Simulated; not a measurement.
# Charge state 0 of In_Si in SiC (P6_3mc), part 2 of 2

How does the lattice of SiC (P6_3mc) respond to In_Si at charge 0, and which states lie at the filling edge? The model is a cell of 108 host atoms with 1 Si taken out and 1 In put in.

Plane-wave PAW DFT, r2SCAN; relaxation and single points of a defect supercell.

So far: The starting structure; Geometry, r2SCAN.

### Step 3. Single point

Level of this step: plane-wave PAW DFT, r2SCAN; single point of a neutral defect supercell on the structure relaxed with r2SCAN; PAW set soft_1.

The relaxed structure is kept and the sampling changed to a 2×2×2 shifted mesh. This run also reports how far each state near the gap is spread, and the spin density at the nuclei.

The sampling is now a 2×2×2 shifted mesh.

Input file q0_M1.point/input.yaml:

```yaml
crystal:
  checkpoint: "../q0_M1.relax.run"
  host: checkpoint
basis:
  ecutwfc: 500
  xc_grid: 2
hamiltonian:
  xc: r2scan
  pseudopotentials: { kind: paw, paw: { folder: soft_1 } }
kpoints:
  mp_grid: { grid: [2, 2, 2], shift: [0.5, 0.5, 0.5] }
magnetization:
  spin_polarized: true
  initial_magnetization: 1
  spin_locking: { lock_magnetization: hard }
scf:
  occupations: { method: fermi_dirac, width: 0.01 }
  max_iter: 100
output:
  forces: true
  eigenvalues: true
  charged_corrections:
    epsilon: [7.09, 7.09, 7.35]
    static_epsilon: [10.43, 10.43, 10.95]
    defect_position: [0.666667, 0.666667, 0.499722]
  eigenstates: { localisation: true }
  populations: true
  efg: {}
checkpoint:
  read: "../q0_M1.relax.run"
  write: "../q0_M1.point.run"
  compress: false
  write_wavefunctions: false
  write_every: 100000
```

Run with:

```console
$ dft run input.yaml --threads 4 --pin off --max-ram 15073MiB --backend cpu --events-out ev --progress --plain --runs-dir out
```

Numbers of over 12 decimals in the logs are rounded to 6 here.

Output:

```text
[...]
crystal.checkpoint: the structure is that of <dir>, a `relax` run, at its step 6: its result, under r2scan at a charge of 0 e; 108 atoms read, 0 with a starting moment; crystal.structure_sha256 for this input is
In: output.efg is read without spin–orbit coupling, which moves field gradients at and beside such atoms by some per cent and up to a factor of two; PAW files take it under magnetization.noncollinear and magnetization.spin_orbit
[...]
Crystal: 108 atoms, lattice volume = 1116.095 Å³
Basis set: ecut = 500 eV, 28399 PW (Γ), exchange–correlation on 144×144×240 points (8 copies of the dense FFT grid, shifted against one another)
Bands: 329, of which v1, the nominal top of the filled ones, is band 221 counted from 1 (220 counted from 0)
Symmetry: 1 space group operations
[...]
k-points: 4 of 8 (time reversal used)
[...]
Stability of the state it starts from, as read at its close in the collinear treatment: not read, because the mixer in use, unlike msr1, does not test its closes by its own steps (another_mixer); its run was given moments
Starting moments: Σ|m| = 1 μB on 108 of 108 sites; this step starts from the density that it was given
[...]
SCF iter  13: F=-53100.076325 eV  HF=-53100.076325 eV  |F-HF|=1.77e-9  |Δ(HF+E_count)|=   9.00e-9  Δρ=4.65e-7 (↑4.07e-7 ↓4.65e-7)  dr2=5.62e-9  dr2_τ=6.38e-11  dr2_m=4.01e-10  M=1.000 μB ∫|m|=1.135 μB  ethr=7.34e-12  ⟨swp⟩=3.8  Hψ=6155  notcnv=0
SCF 1 converged in 13 iterations: F = -53100.076325 eV  dr2 = 5.62e-9
[...]
this state was not tested for a lower state beside it, because the mixer in use, unlike msr1, does not test its closes by its own steps (another_mixer; see scf.mixing.algorithm and scf.lower_state_search)
SCF converged after 13 iterations
Magnetization: 1.0000 μB (221.0000 up, 220.0000 down)
Absolute magnetization: 1.1389 μB (∫|ρ↑−ρ↓|, with the PAW one-centre terms)
[...]
Per-site moments (μB) at R_I (Å): [(-6.934556960089134e-5, 0.776189), (-2.5686248638191915e-5, 0.776747), (-0.000709595, 0.777418), [... 105 left out ...]
Free energy (F): -53100.076325 eV
[...]
Internal energy: -53100.075884 eV  (E = F + TS)
E sigma→0 (E₀):  -53100.076104 eV
Entropy (-TS):   -0.000440 eV (-0.004 meV/atom)
Fermi energy:    9.706584 (↑ 10.873956, ↓ 9.706583) eV
[...]
--- Forces (eV/Å), atoms counted from 1 ---
  atom   1  Si     0.04568408    -0.02839362     0.03764539
  atom   2  Si     0.00476404    -0.00374236    -0.01356714
  [... 2 atoms left out ...]
  atom   5  Si    -0.40804667     0.20342506    -0.23730469
  [... 23 atoms left out ...]
  atom  29  Si     0.15644571     0.12253772     0.06131571
  [... 23 atoms left out ...]
  atom  53  Si    -0.38483851     0.24756126    -0.23951605
  [... 5 atoms left out ...]
  atom  59  C      0.41947826    -0.21212449     0.15950136
  [... 5 atoms left out ...]
  atom  65  Si     0.17329293     0.43507759     0.27817955
  [... 5 atoms left out ...]
  atom  71  C      0.40888298    -0.23684249    -0.18875223
  [... 17 atoms left out ...]
  atom  89  Si    -0.01003143    -0.17686080     0.05114203
  [... 11 atoms left out ...]
  atom 101  In    -0.64418788     0.37223115     0.01940534
  [... 2 atoms left out ...]
  atom 104  C      0.12392459    -0.07612476    -0.11272362
  [... 2 atoms left out ...]
  atom 107  C      0.38019494    -0.26969759     0.14598925
  [... 1 atom left out ...]
  max |Σ_I F_I| component: 5.26e-2 eV/Å
--- PAW observables at the nuclei: V_zz in 10²¹ V/m², potentials from the cell's mean, atoms counted from 1 ---
  [... 8 lines on atoms farther from the defect left out ...]
  atom   5  Si V_zz =    -1.124573   η = 0.4791   by run symmetry: allowed
            electrostatic potential = -1361.757073 V   contact ρ = 12850.777675 e/Å³   contact ρ_s (e/Å³): all electrons -0.113386, valence -0.106960
  [... 46 lines on atoms farther from the defect left out ...]
  atom  29  Si V_zz =    -0.943596   η = 0.2230   by run symmetry: allowed
[...]
atom  53  Si V_zz =    -1.127928   η = 0.4884   by run symmetry: allowed
[...]
atom  59  C  V_zz =    +1.035360   η = 0.1449   by run symmetry: allowed
[...]
atom  65  Si V_zz =    -0.992095   η = 0.4644   by run symmetry: allowed
[...]
atom  71  C  V_zz =    +1.256355   η = 0.1066   by run symmetry: allowed
[...]
atom  89  Si V_zz =    -0.936329   η = 0.3085   by run symmetry: allowed
[...]
atom 101  In V_zz =   -10.058580   η = 0.4052   by run symmetry: allowed
[...]
atom 104  C  V_zz =    -0.145586   η = 0.0342   by run symmetry: allowed
[...]
atom 107  C  V_zz =    +1.097644   η = 0.1377   by run symmetry: allowed
[...]
--- Band table (eV; the first three rows and the last of 8) ---
[...]
[... further k-points left out ...]
--- Löwdin populations: 108 sites ---
  site symbol       q [e]    m [muB]
     0     Si      2.9318    -0.0005
     1     Si      2.9349    -0.0006
  [... 2 atoms left out ...]
     4     Si      2.9326    -0.0093
  [... 23 atoms left out ...]
    28     Si      2.9431    -0.0067
  [... 23 atoms left out ...]
    52     Si      2.9326    -0.0089
  [... 5 atoms left out ...]
    58      C      4.9666     0.1615
  [... 5 atoms left out ...]
    64     Si      2.9395    -0.0082
  [... 5 atoms left out ...]
    70      C      4.9408     0.1951
  [... 17 atoms left out ...]
    88     Si      2.9427    -0.0064
  [... 11 atoms left out ...]
   100     In     12.2228     0.0515
  [... 2 atoms left out ...]
   103      C      5.0078     0.0272
  [... 2 atoms left out ...]
   106      C      4.9638     0.1685
  [... 1 atom left out ...]
  spilling = 0.009955 (of n_electrons = 441.000000)
```

Run time: 11 min. Hardware: 4 threads of Arm Neoverse V1, shared host; peak memory 9.4 GiB.

Under r2SCAN at a 2×2×2 shifted mesh the largest force component on this structure is 0.64 eV/Å, so it isn't at rest in these settings.

States next to the filling edge at the first k-point, on the run's own zero (eigenstates.tsv). The participation number counts the atoms that a state is spread over, of 108; bands count from 0.

```csv
spin,band,energy (eV),occupation,participation,largest share on,share
down,214,8.874,1.00,69.4,C59,0.04
down,215,8.916,1.00,58.1,C20,0.04
down,216,9.039,1.00,68.5,C91,0.03
down,217,9.088,1.00,75.8,C107,0.03
down,218,9.194,1.00,47.9,C107,0.08
down,219,9.429,1.00,22.9,C104,0.15
down,220,9.756,0.01,10.8,C71,0.25
down,221,12.390,0.00,96.7,Si16,0.02
down,222,12.428,0.00,95.8,Si100,0.02
down,223,12.681,0.00,95.7,Si3,0.02
down,224,12.706,0.00,89.0,Si15,0.02
up,215,8.887,1.00,61.4,C56,0.04
up,216,8.998,1.00,64.6,C71,0.04
up,217,9.051,1.00,74.1,C43,0.03
up,218,9.143,1.00,63.1,C107,0.05
up,219,9.354,1.00,28.8,C104,0.11
up,220,9.475,1.00,19.0,C71,0.17
up,221,12.382,0.00,98.0,Si16,0.02
up,222,12.421,0.00,96.9,Si100,0.02
up,223,12.673,0.00,96.2,Si3,0.02
up,224,12.697,0.00,90.7,Si15,0.02
up,225,12.970,0.00,104.4,Si4,0.01
```

Under r2SCAN at the first k-point of a 2×2×2 shifted mesh, the highest filled state is spin up, spread over 19 of 108 atoms, and the lowest empty one, 0.28 eV above it, is spin down, spread over 11 of 108 atoms.

Löwdin populations of the atoms near the centre, and their excess over far atoms of the same element, which can also hold differences between inequivalent host sites (the log counts sites from 0):

```csv
atom,distance from the centre (Å),electrons,excess
In101,0.03,12.223,-
C59,2.11,4.967,-0.011
C107,2.11,4.964,-0.014
C104,2.12,5.008,0.030
C71,2.15,4.941,-0.037
Si89,3.08,2.943,0.002
Si29,3.09,2.943,0.003
Si53,3.10,2.933,-0.008
```

The largest moments in the atoms' spheres: C71 0.11, C107 0.10, C59 0.09, C11 0.06, C35 0.05, C47 0.05 μB.

Isotropic hyperfine couplings from the contact spin densities (Fermi contact term with core polarisation, no dipolar part), the largest:

```csv
atom,isotope,distance from the centre (Å),contact spin density (e/Å³),A (MHz)
In101,115In,0.03,-1.60,-234.0
C71,13C,2.15,0.129,21.5
C107,13C,2.11,0.113,18.9
C59,13C,2.11,0.107,17.8
Si5,29Si,3.11,-0.113,14.9
Si53,29Si,3.10,-0.110,14.5
Si63,29Si,3.13,-0.0997,13.1
Si41,29Si,5.32,-0.0955,12.6
Si65,29Si,3.11,-0.0897,11.8
Si77,29Si,3.11,-0.0897,11.8
```

From the caveats of place-levels on the r2SCAN run of this state at a 2×2×2 shifted mesh, each cut to its opening words:

- charge 0 (1 μB): flagged: stability check not made

### Step 4. Results

| Quantity | Value |
| --- | --- |
| charge | 0 |
| total moment | 1.00 μB, locked in the input |
| energy gained in the first finished relaxation of this state as set up | 6.18 eV, from the randomly displaced start |
| largest displacement from the ideal sites | 0.26 Å |
| neighbours of In101 | C 2.10, C 2.11, C 2.11, C 2.17, Si 3.07, Si 3.07, Si 3.10, Si 3.10, Si 3.10, Si 3.10, Si 3.13, Si 3.13 Å |
| move of In101 off its site | 0.03 Å |
| highest filled state at the first k-point | spin up, spread over 19 of 108 atoms |
| lowest empty state at the first k-point | 0.28 eV above it, spin down, spread over 11 of 108 atoms |
| largest moment in an atom's sphere | 0.11 μB on C71 |

**Reading.** At charge 0 the cell relaxes by 6.18 eV from its start (a figure that depends in part on that start) in its first finished relaxation; after the last one (r2SCAN) atoms stand up to 0.26 Å from the ideal sites; at the first k-point the highest filled state is spread over 19 of 108 atoms and the lowest empty one lies 0.28 eV above it. place-levels (r2SCAN) holds charge 0 at 1 μB, and puts (+1/0) at -0.03 eV (with band filling) and (0/−1) at 0.32 eV above the valence top, with a gap of 2.37 eV. The energy fell by 6.178 eV from the randomly displaced start; against the sites as typed, C71 ends farthest off, by 0.26 Å, once the mean shift is taken out. Limits: r2SCAN makes the gap too small and tends to spread out bound carriers; spin–orbit coupling, which can matter with heavy atoms, is left out; force components of up to 0.64 eV/Å remain in a run at the final settings.

[Logs are printed without paths, hosts, clocks, repeated set-up lines and the standing remarks that a program may print on its own settings, such as how far it seeks lower states.]

[Hosts, paths, dates, database ids (printed as entryN), source tags and the programs' standing remarks are cut or masked in the printed files.]

[A defect's name tells the site on which it was built; relaxed atoms can leave that site.]

[For some hosts the program warned that the k-mesh of the response run may be too coarse for force constants and the static dielectric constant; such warnings are not shown here.]
